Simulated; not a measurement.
## SiC (P6_3mc): H_i (antibonding, by C), q = 0

Aim: the structure, spin and electronic states of H_i (antibonding, by C) in SiC (P6_3mc) with charge 0. The model is a cell of 108 host atoms with 1 H put in.

Method: plane-wave PAW DFT, r2SCAN; relaxation and single points of a defect supercell.

**1. The structure**

The cell holds 109 atoms: 54 Si, 54 C and 1 H. Its edges and angles: a = 8.959 Å, b = 8.959 Å, c = 14.655 Å, α = 90.0°, β = 90.0°, γ = 120.0°. It derives from SiC (space group P6_3mc). Nearest the centre at fractional (0.491, 0.509, 0.566): H109 at 0.00 Å, C59 at 1.07 Å, Si51 at 1.78 Å, Si101 at 1.79 Å, Si53 at 1.79 Å, C57 at 2.20 Å, C71 at 2.20 Å, C23 at 2.20 Å.

The host's dielectric constants go in as inputs: (7.09, 7.09, 7.35) for the electrons alone, (10.43, 10.43, 10.95) with the ions, computed on the host (DFPT, PBEsol, on the r2SCAN cell), and a cell off the functional's own equilibrium shifts the ionic part.

The relaxed host is scaled by −3.0 % along all axes; the dielectric constants are those of the unstrained host.

The cell's shortest repeat is 9.0 Å.

The total moment is held at 1 μB.

**2. Relaxing the atoms, r2SCAN**

Each atom starts 0.05 Å or so off its site in a random direction: a symmetric start keeps its symmetry, and would miss off-centre moves and Jahn–Teller distortions. Forces are taken at one point at (¼, ¼, ¼). The electron count is odd, so at least one spin is unpaired; this run locks the moment at 1 μB.

q0_M1.relax/input.yaml

```yaml
crystal:
  lattice:
    - [8.95891508, 0.0, 0.0]
    - [-4.47945754, 7.75864805, 0.0]
    - [0.0, 0.0, 14.65462847]
  atoms:
    - { symbol: Si, position: [0.11111111, 0.22222222, 0.8329854] }
    - { symbol: Si, position: [0.22222222, 0.11111111, 0.3329854] }
    - { symbol: Si, position: [0.22222222, 0.11111111, 0.66650102] }
[... 1 atom line left out ...]
    - { symbol: Si, position: [0.0, 0.0, 0.49972248] }
[... 3 atom lines left out ...]
    - { symbol: C, position: [0.11111111, 0.22222222, 0.70799668] }
[... 1 atom line left out ...]
    - { symbol: C, position: [0.22222222, 0.11111111, 0.54152848] }
[... 2 atom lines left out ...]
    - { symbol: Si, position: [0.22222222, 0.44444444, 0.3329854] }
    - { symbol: Si, position: [0.22222222, 0.44444444, 0.66650102] }
[... 1 atom line left out ...]
    - { symbol: Si, position: [0.0, 0.33333333, 0.49972248] }
[... 3 atom lines left out ...]
    - { symbol: C, position: [0.11111111, 0.55555556, 0.70799668] }
[... 1 atom line left out ...]
    - { symbol: C, position: [0.22222222, 0.44444444, 0.54152848] }
[... 3 atom lines left out ...]
    - { symbol: Si, position: [0.22222222, 0.77777778, 0.66650102] }
[... 1 atom line left out ...]
    - { symbol: Si, position: [0.0, 0.66666667, 0.49972248] }
[... 5 atom lines left out ...]
    - { symbol: C, position: [0.22222222, 0.77777778, 0.54152848] }
[... 1 atom line left out ...]
    - { symbol: Si, position: [0.44444444, 0.22222222, 0.8329854] }
[... 1 atom line left out ...]
    - { symbol: Si, position: [0.55555556, 0.11111111, 0.66650102] }
[... 1 atom line left out ...]
    - { symbol: Si, position: [0.33333333, 0.0, 0.49972248] }
[... 3 atom lines left out ...]
    - { symbol: C, position: [0.44444444, 0.22222222, 0.70799668] }
[... 1 atom line left out ...]
    - { symbol: C, position: [0.55555556, 0.11111111, 0.54152848] }
[... 1 atom line left out ...]
    - { symbol: Si, position: [0.44444444, 0.55555556, 0.8329854] }
    - { symbol: Si, position: [0.55555556, 0.44444444, 0.3329854] }
    - { symbol: Si, position: [0.55555556, 0.44444444, 0.66650102] }
[... 1 atom line left out ...]
    - { symbol: Si, position: [0.33333333, 0.33333333, 0.49972248] }
[... 2 atom lines left out ...]
    - { symbol: C, position: [0.33333333, 0.33333333, 0.37436694] }
    - { symbol: C, position: [0.44444444, 0.55555556, 0.70799668] }
[... 1 atom line left out ...]
    - { symbol: C, position: [0.55555556, 0.44444444, 0.54152848] }
[... 2 atom lines left out ...]
    - { symbol: Si, position: [0.55555556, 0.77777778, 0.3329854] }
    - { symbol: Si, position: [0.55555556, 0.77777778, 0.66650102] }
[... 1 atom line left out ...]
    - { symbol: Si, position: [0.33333333, 0.66666667, 0.49972248] }
[... 2 atom lines left out ...]
    - { symbol: C, position: [0.33333333, 0.66666667, 0.37436694] }
    - { symbol: C, position: [0.44444444, 0.88888889, 0.70799668] }
[... 1 atom line left out ...]
    - { symbol: C, position: [0.55555556, 0.77777778, 0.54152848] }
[... 5 atom lines left out ...]
    - { symbol: Si, position: [0.66666667, 0.0, 0.49972248] }
[... 7 atom lines left out ...]
    - { symbol: Si, position: [0.77777778, 0.55555556, 0.8329854] }
[... 1 atom line left out ...]
    - { symbol: Si, position: [0.88888889, 0.44444444, 0.66650102] }
[... 1 atom line left out ...]
    - { symbol: Si, position: [0.66666667, 0.33333333, 0.49972248] }
[... 2 atom lines left out ...]
    - { symbol: C, position: [0.66666667, 0.33333333, 0.37436694] }
    - { symbol: C, position: [0.77777778, 0.55555556, 0.70799668] }
[... 1 atom line left out ...]
    - { symbol: C, position: [0.88888889, 0.44444444, 0.54152848] }
[... 2 atom lines left out ...]
    - { symbol: Si, position: [0.88888889, 0.77777778, 0.3329854] }
    - { symbol: Si, position: [0.88888889, 0.77777778, 0.66650102] }
[... 1 atom line left out ...]
    - { symbol: Si, position: [0.66666667, 0.66666667, 0.49972248] }
[... 2 atom lines left out ...]
    - { symbol: C, position: [0.66666667, 0.66666667, 0.37436694] }
    - { symbol: C, position: [0.77777778, 0.88888889, 0.70799668] }
[... 1 atom line left out ...]
    - { symbol: C, position: [0.88888889, 0.77777778, 0.54152848] }
[... 1 atom line left out ...]
    - { symbol: H, position: [0.490717, 0.509283, 0.565909] }
  host:
    repeats: [3, 3, 1]
    atoms:
      - { symbol: Si, position: [0.33333333, 0.66666667, 0.8329854] }
      - { symbol: Si, position: [0.66666667, 0.33333333, 0.3329854] }
      # ... 10 more atoms of the perfect host
basis:
  ecutwfc: 500
  xc_grid: 2
hamiltonian:
  xc: r2scan
  pseudopotentials: { kind: paw, paw: { folder: soft_1 } }
kpoints:
  mp_grid: { grid: [1, 1, 1], shift: [0.25, 0.25, 0.25] }
magnetization:
  spin_polarized: true
  initial_magnetization: 1
  spin_locking: { lock_magnetization: hard }
scf:
  occupations: { method: fixed }
  max_iter: 80
output:
  forces: true
  charged_corrections:
    epsilon: [7.09, 7.09, 7.35]
    static_epsilon: [10.43, 10.43, 10.95]
    defect_position: [0.490717, 0.509283, 0.565909]
relax:
  f_tol: 0.02
  max_steps: 80
  random_displacement: { amplitude: 0.05, seed: 1862 }
checkpoint:
  write: "../q0_M1.relax.run"
  compress: false
  write_wavefunctions: true
  write_every: 100000
```

Run with:

```console
> dft run input.yaml --threads 8 --pin off --max-ram 15073MiB --backend cpu --events-out ev --progress --plain --runs-dir out
```

Numbers of over 12 decimals in the logs are rounded to 6 here.

Output:

```text
[... repeated set-up lines and file paths are left out, and long positions are rounded to six places ...]
Warning: This run holds its total moment fixed (magnetization.spin_locking.lock_magnetization: hard) and mixes its density by anderson or broyden (scf.mixing.algorithm, typed or taken by auto). [...]
Engine: dft, aarch64-unknown-linux-gnu
Pseudopotentials: kind: paw
Pseudopotential: Si, paw, valence charge 4, recommended cutoff 500 eV (meta_gga), soft_1/Si.paw
Pseudopotential: C, paw, valence charge 4, recommended cutoff 500 eV (meta_gga), soft_1/C.paw
Pseudopotential: H, paw, valence charge 1, recommended cutoff 500 eV (meta_gga), soft_1/H.paw
Functional definition: r2SCAN
  parameter k0 = 0.174
  parameter k1 = 0.065
  parameter a1 = 4.9479
  exchange = r2scan_x(k0 = k0, k1 = k1, a1 = a1)
  correlation = r2scan_c
Crystal: 109 atoms, lattice volume = 1018.630 Å³
Basis set: ecut = 500 eV, 25889 PW (Γ), exchange–correlation on 144×144×216 points (8 copies of the dense FFT grid, shifted against one another)
Bands: 326, of which v1, the nominal top of the filled ones, is band 217 counted from 1 (216 counted from 0)
Symmetry: 1 space group operations
k-points: 1
Non-local potential: Si, projectors of the file, l = 0: 2, l = 1: 2, l = 2: 1
Non-local potential: C, projectors of the file, l = 0: 2, l = 1: 2, l = 2: 1
Non-local potential: H, projectors of the file, l = 0: 2, l = 1: 1
PAW form: soft (Blöchl's): semilocal exchange-correlation on the pseudo side does not see the compensation charge
PAW frozen core: Si, regenerated for the run's functional (the file was generated under x = pbe(κ = 0.804, μ = 0.219515), c = pbe(β = 0.066725))
PAW frozen core: C, regenerated for the run's functional (the file was generated under x = pbe(κ = 0.804, μ = 0.219515), c = pbe(β = 0.066725))
PAW one-centre angular grid: Si, 302 points (default); XC on 160 Gauss nodes
PAW one-centre angular grid: C, 302 points (default); XC on 219 of its mesh's 2255 points in the sphere
PAW one-centre angular grid: H, 302 points (default); XC on 160 Gauss nodes
Initial density: superposition of atomic densities (chi_scale 0.1, normalization cell)
Starting moments: Σ|m| = 1 μB on 109 of 109 sites
Initial wavefunctions: pseudopotential atomic-orbital guess
Functional: x = r2scan, c = r2scan; τ floored in thin density (d = 2e-4 eV/Å³)
SCF iter   1: F=—  HF=-48219.848508 eV  |F-HF|=—  |Δ(HF+E_count)|=         —  Δρ=8.13e-2 (↑8.07e-2 ↓8.13e-2)  dr2=3.16e2  dr2_τ=9.04e0  dr2_m=4.64e-3  M=1.000 μB ∫|m|=1.001 μB  β_m=1.20  ethr=3.10e-3  ⟨swp⟩=5.0  Hψ=2228  notcnv=0  defer=210
preconditioner: auto → Resta (q_TF=auto, 2.366 Å⁻¹)  ε∞=3.7  [insulator: Δε(μ)=0.093 eV  Ē_g=14.659 eV  n_scr=244 (ndim 8)  ℏωp=24.2 eV  f_vac=0.000  ε∞_Penn≈3.7]
spin=Collinear: Resta preconditioning applied to the charge; magnetization (m = ρ↑ − ρ↓) channel mixes plain (no charge-response kernel on spin).
SCF iter   2: F=—  HF=-48157.251193 eV  |F-HF|=—  |Δ(HF+E_count)|=    6.26e1  Δρ=4.76e-2 (↑4.75e-2 ↓4.76e-2)  dr2=1.06e2  dr2_τ=4.49e-1  dr2_m=8.02e-4  M=1.000 μB ∫|m|=1.095 μB  β_m=1.20  ethr=3.10e-3  ⟨swp⟩=3.0  Hψ=1115  notcnv=0  defer=214  κ⁻¹=1.0e0(r=1)
SCF iter   3: F=—  HF=-48135.424338 eV  |F-HF|=—  |Δ(HF+E_count)|=    2.18e1  Δρ=1.68e-2 (↑1.68e-2 ↓1.68e-2)  dr2=8.14e0  dr2_τ=3.94e-2  dr2_m=4.93e-4  M=1.000 μB ∫|m|=1.213 μB  β_m=1.20  ethr=3.10e-3  ⟨swp⟩=3.5  Hψ=1159  notcnv=0  defer=213  κ⁻¹=6.6e-2(r=2)
SCF iter   4: F=—  HF=-48136.209223 eV  |F-HF|=—  |Δ(HF+E_count)|=   7.85e-1  Δρ=1.11e-2 (↑1.09e-2 ↓1.11e-2)  dr2=2.70e0  dr2_τ=1.63e-2  dr2_m=1.72e-4  M=1.000 μB ∫|m|=1.189 μB  β_m=1.20  ethr=1.88e-3  ⟨swp⟩=3.0  Hψ=1024  notcnv=0  defer=215  κ⁻¹=2.9e-3(r=3)
SCF iter   5: F=—  HF=-48136.726949 eV  |F-HF|=—  |Δ(HF+E_count)|=   5.18e-1  Δρ=1.27e-3 (↑1.27e-3 ↓1.25e-3)  dr2=6.62e-2  dr2_τ=8.08e-4  dr2_m=4.18e-4  M=1.000 μB ∫|m|=1.135 μB  β_m=1.20  ethr=6.22e-4  ⟨swp⟩=3.0  Hψ=880  notcnv=0  defer=215  κ⁻¹=7.9e-5(r=4)
SCF iter   6: F=—  HF=-48136.725010 eV  |F-HF|=—  |Δ(HF+E_count)|=   1.94e-3  Δρ=7.00e-4 (↑7.00e-4 ↓6.76e-4)  dr2=1.52e-2  dr2_τ=1.30e-4  dr2_m=1.02e-4  M=1.000 μB ∫|m|=1.137 μB  β_m=1.20  ethr=1.53e-5  ⟨swp⟩=3.0  Hψ=883  notcnv=0  defer=215  κ⁻¹=5.3e-5(r=5)
SCF iter   7: F=—  HF=-48136.727720 eV  |F-HF|=—  |Δ(HF+E_count)|=   2.71e-3  Δρ=4.17e-4 (↑4.17e-4 ↓4.12e-4)  dr2=3.75e-3  dr2_τ=2.58e-5  dr2_m=1.22e-5  M=1.000 μB ∫|m|=1.138 μB  β_m=1.20  ethr=3.51e-6  ⟨swp⟩=3.0  Hψ=916  notcnv=0  defer=215  κ⁻¹=7.6e-6(r=6)
SCF iter   8: F=—  HF=-48136.728857 eV  |F-HF|=—  |Δ(HF+E_count)|=   1.14e-3  Δρ=1.98e-4 (↑1.98e-4 ↓1.88e-4)  dr2=8.16e-4  dr2_τ=5.82e-6  dr2_m=1.40e-5  M=1.000 μB ∫|m|=1.134 μB  β_m=1.20  ethr=8.67e-7  ⟨swp⟩=2.5  Hψ=1073  notcnv=0  defer=215  κ⁻¹=3.0e-6(r=7)
SCF iter   9: F=—  HF=-48136.729285 eV  |F-HF|=—  |Δ(HF+E_count)|=   4.28e-4  Δρ=4.35e-5 (↑4.35e-5 ↓4.26e-5)  dr2=6.85e-5  dr2_τ=3.70e-7  dr2_m=9.37e-7  M=1.000 μB ∫|m|=1.134 μB  β_m=1.20  ethr=1.89e-7  ⟨swp⟩=2.5  Hψ=875  notcnv=0  defer=215  κ⁻¹=4.5e-7(r=8)
SCF iter  10: F=—  HF=-48136.729298 eV  |F-HF|=—  |Δ(HF+E_count)|=   1.36e-5  Δρ=1.94e-5 (↑1.90e-5 ↓1.94e-5)  dr2=1.08e-5  dr2_τ=6.61e-8  dr2_m=1.19e-7  M=1.000 μB ∫|m|=1.135 μB  β_m=1.20  ethr=1.58e-8  ⟨swp⟩=2.5  Hψ=842  notcnv=0  defer=215  κ⁻¹=1.5e-7(r=8)
SCF iter  11: F=-48136.729293 eV  HF=-48136.729294 eV  |F-HF|=1.47e-6  |Δ(HF+E_count)|=   4.21e-6  Δρ=1.04e-5 (↑1.04e-5 ↓1.00e-5)  dr2=2.76e-6  dr2_τ=1.87e-8  dr2_m=2.00e-8  M=1.000 μB ∫|m|=1.135 μB  ethr=2.31e-9  ⟨swp⟩=4.0  Hψ=1690  notcnv=0
SCF 1 converged in 11 iterations: F = -48136.729293 eV  dr2 = 2.76e-6
  greatest PAW one-centre occupation: 0.689 electrons in one spin orbital (limit 2), on the C atom at site 58 (counted from 0), in its partial waves of l = 0
relax step   1: F+E_penalty+E_count = -48136.72929260 eV  Δ(F+E_penalty+E_count) = +0.000e0 eV  max|allowed force component| = 3.773e0 eV/Å  Δτ_max = 0.0000 Å  (11 SCF iters, dr2 threshold 1.00e-5 eV, accepted)
[... the SCF cycles and remarks between the steps are left out from here to the last step ...]
relax step   2: F+E_penalty+E_count = -48140.32074937 eV  Δ(F+E_penalty+E_count) = -3.591e0 eV  max|allowed force component| = 1.620e0 eV/Å  Δτ_max = 0.0936 Å  (7 SCF iters, dr2 threshold 1.00e-4 eV, accepted)
relax step   3: F+E_penalty+E_count = -48141.31069411 eV  Δ(F+E_penalty+E_count) = -9.899e-1 eV  max|allowed force component| = 2.370e0 eV/Å  Δτ_max = 0.0793 Å  (8 SCF iters, dr2 threshold 1.00e-4 eV, accepted)
[...]
relax step  12: F+E_penalty+E_count = -48141.44772160 eV  Δ(F+E_penalty+E_count) = -2.634e-3 eV  max|allowed force component| = 3.085e-2 eV/Å  Δτ_max = 0.0292 Å  (9 SCF iters, accepted)
relax step  13: F+E_penalty+E_count = -48141.44779261 eV  Δ(F+E_penalty+E_count) = -7.100e-5 eV  max|allowed force component| = 3.902e-2 eV/Å  Δτ_max = 0.0382 Å  (9 SCF iters, accepted)
relax step  14: F+E_penalty+E_count = -48141.44848356 eV  Δ(F+E_penalty+E_count) = -6.910e-4 eV  max|allowed force component| = 2.322e-2 eV/Å  Δτ_max = 0.0033 Å  (8 SCF iters, accepted)
SCF iter   1: F=—  HF=-48141.448517 eV  |F-HF|=—  |Δ(HF+E_count)|=         —  Δρ=1.00e-4 (↑9.97e-5 ↓1.00e-4)  dr2=4.78e-4  dr2_τ=6.80e-5  dr2_m=3.55e-7  M=1.000 μB ∫|m|=1.147 μB  β_m=1.20  ethr=1.50e-6  ⟨swp⟩=5.0  Hψ=1243  notcnv=0  defer=215
SCF iter   2: F=—  HF=-48141.448496 eV  |F-HF|=—  |Δ(HF+E_count)|=   2.09e-5  Δρ=7.16e-5 (↑7.16e-5 ↓7.15e-5)  dr2=1.96e-4  dr2_τ=3.65e-7  dr2_m=5.92e-8  M=1.000 μB ∫|m|=1.147 μB  β_m=1.20  ethr=1.10e-7  ⟨swp⟩=2.5  Hψ=1099  notcnv=0  defer=215  κ⁻¹=1.0e0(r=1)
SCF iter   3: F=—  HF=-48141.448449 eV  |F-HF|=—  |Δ(HF+E_count)|=   4.72e-5  Δρ=3.74e-5 (↑3.74e-5 ↓3.74e-5)  dr2=4.72e-5  dr2_τ=1.31e-7  dr2_m=8.23e-9  M=1.000 μB ∫|m|=1.147 μB  β_m=1.20  ethr=4.52e-8  ⟨swp⟩=2.5  Hψ=767  notcnv=0  defer=210  κ⁻¹=1.4e-1(r=2)
SCF iter   4: F=—  HF=-48141.448654 eV  |F-HF|=—  |Δ(HF+E_count)|=   2.05e-4  Δρ=1.53e-5 (↑1.51e-5 ↓1.53e-5)  dr2=8.02e-6  dr2_τ=2.40e-8  dr2_m=7.68e-9  M=1.000 μB ∫|m|=1.147 μB  β_m=1.20  ethr=1.09e-8  ⟨swp⟩=2.0  Hψ=764  notcnv=0  defer=210  κ⁻¹=2.2e-2(r=3)
SCF iter   5: F=—  HF=-48141.448654 eV  |F-HF|=—  |Δ(HF+E_count)|=   1.18e-7  Δρ=5.65e-6 (↑5.57e-6 ↓5.65e-6)  dr2=1.04e-6  dr2_τ=4.62e-9  dr2_m=1.20e-9  M=1.000 μB ∫|m|=1.147 μB  β_m=1.20  ethr=1.85e-9  ⟨swp⟩=2.0  Hψ=875  notcnv=0  defer=210  κ⁻¹=9.2e-4(r=4)
SCF iter   6: F=—  HF=-48141.448654 eV  |F-HF|=—  |Δ(HF+E_count)|=   1.39e-7  Δρ=2.12e-6 (↑2.12e-6 ↓2.06e-6)  dr2=1.03e-7  dr2_τ=7.09e-10  dr2_m=2.18e-9  M=1.000 μB ∫|m|=1.147 μB  β_m=1.20  ethr=2.40e-10  ⟨swp⟩=2.0  Hψ=767  notcnv=0  defer=210  κ⁻¹=1.4e-4(r=5)
SCF iter   7: F=-48141.448654 eV  HF=-48141.448654 eV  |F-HF|=4.17e-9  |Δ(HF+E_count)|=   4.61e-8  Δρ=9.90e-7 (↑9.90e-7 ↓9.79e-7)  dr2=2.49e-8  dr2_τ=1.69e-10  dr2_m=3.22e-10  M=1.000 μB ∫|m|=1.147 μB  ethr=2.31e-11  ⟨swp⟩=3.5  Hψ=1513  notcnv=0
SCF 15 converged in 7 iterations: F = -48141.448654 eV  dr2 = 2.49e-8
relax step  15: F+E_penalty+E_count = -48141.44865417 eV  Δ(F+E_penalty+E_count) = -1.706e-4 eV  max|allowed force component| = 9.667e-3 eV/Å  Δτ_max = 0.0057 Å  (7 SCF iters, accepted)
NSCF: frozen V_eff on 1 k-points
the band table was solved once a step of the walk had ended and its energy, with any forces and stress, was formed, with the checks that follow a solve (3473 applications of the Hamiltonian). They found nothing against the state; [...]
iter 1 solved again at ethr=5.78e-12 eV; its pass at ethr=3.10e-3 eV (dr2=2.50e-8 eV) is discarded
SCF iter   1: F=—  HF=-48141.448654 eV  |F-HF|=—  |Δ(HF+E_count)|=         —  Δρ=9.90e-7 (↑9.90e-7 ↓9.80e-7)  dr2=2.50e-8  dr2_τ=1.69e-10  dr2_m=3.19e-10  M=1.000 μB ∫|m|=1.147 μB  β_m=1.20  ethr=5.78e-12  ⟨swp⟩=1.0  Hψ=1810  notcnv=0
SCF iter   2: F=-48141.448654 eV  HF=-48141.448654 eV  |F-HF|=4.10e-9  |Δ(HF+E_count)|=   3.42e-9  Δρ=7.10e-7 (↑7.10e-7 ↓7.09e-7)  dr2=1.25e-8  dr2_τ=8.17e-11  dr2_m=7.77e-12  M=1.000 μB ∫|m|=1.147 μB  ethr=5.77e-12  ⟨swp⟩=2.5  Hψ=1094  notcnv=0
SCF 16 converged in 2 iterations: F = -48141.448654 eV  dr2 = 1.25e-8
NSCF: frozen V_eff on 1 k-points
the band table was solved once a step of the walk had ended and its energy, with any forces and stress, was formed, with the checks that follow a solve (2106 applications of the Hamiltonian). They found nothing against the state; [...]
SCF converged after 2 iterations
Stability not checked: this state was not tested for a lower state beside it, because the mixer in use, unlike msr1, does not test its closes by its own steps (another_mixer; see scf.mixing.algorithm and scf.lower_state_search)
Magnetization: 1.0000 μB (217.0000 up, 216.0000 down)
Absolute magnetization: 1.1503 μB (∫|ρ↑−ρ↓|, with the PAW one-centre terms)
Spin contamination: 0.0011 ħ² per cell (⟨S²⟩ above its minimum at these occupations)
Per-site moments (μB) at R_I (Å): [(0.00163304, 0.753127), (0.00147154, 0.751509), (0.00468316, 0.751371), [... 106 left out ...]
Free energy (F): -48141.448654 eV
Harris-Foulkes:  -48141.448654 eV  (|F-HF|=4.10e-9)
Internal energy: -48141.448654 eV  (E = F + TS)
E sigma→0 (E₀):  -48141.448654 eV
Fermi energy:    13.290111 (↑ 13.290111, ↓ 10.330869) eV
--- Per-component energies (eV) ---
  E_band       = 1778.112006
  E_kinetic    = 7512.033408
  E_local      = -4827.408697  (includes V_loc(G=0)·N_el)
  E_nonlocal   = 2439.152932
  E_hartree    = 1696.021478
  E_xc         = -5584.845250
  E_vxc        = -6509.733310  (∫ρ·V_xc dr)
  E_paw        = -33498.069174  (= ΣΔE_a)
  E_vpaw       = -529.824949  (= ΣTr[D̂ρ^β])
  E_aug_tail   = 0.000687  (compensation charges beyond the density's cutoff)
  E_vtau       = 301.848966  (kinetic-family band-sum trace: ∫τ·v_τ [+ j·A + Jᵃ·Aᵃ] dr)
  E_ewald      = -15872.868861
  E_core_change = -5.465177  (= ΣΔE_core)
  E_smearing   = -0.000000  (= −TS)
  E_closure    = 0.000000  (closes the sum)
  Σ components = -48141.448654   (vs F -48141.448654, Δ=0.00e0)
--- Forces (eV/Å), atoms counted from 1 ---
  atom   1  Si     0.00131103    -0.00111086     0.00286112
  atom   2  Si    -0.00307861    -0.00115404    -0.00263180
  [... 12 atoms left out ...]
  atom  15  Si    -0.00232189    -0.00136707    -0.00267266
  [... 7 atoms left out ...]
  atom  23  C     -0.00300791    -0.00190607    -0.00009593
  [... 27 atoms left out ...]
  atom  51  Si     0.00093776    -0.00122646    -0.00366252
  [... 1 atom left out ...]
  atom  53  Si     0.00369993    -0.00274789     0.00626275
  [... 3 atoms left out ...]
  atom  57  C      0.00136976    -0.00127116     0.00043509
  [... 1 atom left out ...]
  atom  59  C      0.00245006    -0.00778114     0.00664106
  [... 3 atoms left out ...]
  atom  63  Si     0.00009581     0.00475010    -0.00035972
  [... 7 atoms left out ...]
  atom  71  C     -0.00203669     0.00112411     0.00090643
  [... 29 atoms left out ...]
  atom 101  Si     0.00646530     0.00238991     0.00326057
  [... 7 atoms left out ...]
  atom 109  H      0.00522192    -0.00036870     0.00185980
  max |Σ_I F_I| component: 2.21e-3 eV/Å
--- Band table (eV) ---
  k-point 0 ↑: bands = ["-6.2862", "-5.7919", "-5.5935", "-5.4310", [... 318 left out ...] "20.0587", "20.0707", "20.0783", "20.0897"]
  k-point 0 ↓: bands = ["-6.2616", "-5.7785", "-5.5745", "-5.4142", [... 318 left out ...] "20.0807", "20.0900", "20.0978", "20.1088"]
--- Relaxed structure (15 steps of the walk, 12 accepted, 0 SCFs on fresh bases) ---
  F+E_penalty+E_count = -48141.44865417 eV   max|allowed force component| = 9.667e-3 eV/Å
  atoms:
    - { symbol: Si, position: [0.112361, 0.220436, 0.832762] }
    - { symbol: Si, position: [0.220258, 0.111495, 0.331356] }
    [... 12 atoms left out ...]
    - { symbol: Si, position: [0.221637, 0.442880, 0.666378] }
    [... 7 atoms left out ...]
    - { symbol: C, position: [0.221506, 0.444288, 0.540997] }
    [... 27 atoms left out ...]
    - { symbol: Si, position: [0.560827, 0.439401, 0.675699] }
    [... 1 atom left out ...]
    - { symbol: Si, position: [0.322517, 0.326822, 0.495218] }
    [... 3 atoms left out ...]
    - { symbol: C, position: [0.446490, 0.553490, 0.707241] }
    [... 1 atom left out ...]
    - { symbol: C, position: [0.551482, 0.448902, 0.540963] }
    [... 3 atoms left out ...]
    - { symbol: Si, position: [0.557206, 0.778453, 0.666385] }
    [... 7 atoms left out ...]
    - { symbol: C, position: [0.555829, 0.778594, 0.541001] }
    [... 29 atoms left out ...]
    - { symbol: Si, position: [0.673464, 0.677744, 0.495247] }
    [... 7 atoms left out ...]
    - { symbol: H, position: [0.490273, 0.509320, 0.579840] }
```

It took 12 min on 8 threads of Arm Neoverse N1, shared host; peak memory 5 GiB; 1.6 h of CPU time.

(Continued in part 2 of 2.)

[Logs are printed without paths, hosts, clocks, repeated set-up lines and the standing remarks that a program may print on its own settings, such as how far it seeks lower states.]

[Hosts, paths, dates, database ids (printed as entryN), source tags and the programs' standing remarks are cut or masked in the printed files.]

[A defect's name tells the site on which it was built; relaxed atoms can leave that site.]

[For some hosts the program warned that the k-mesh of the response run may be too coarse for force constants and the static dielectric constant; such warnings are not shown here.]
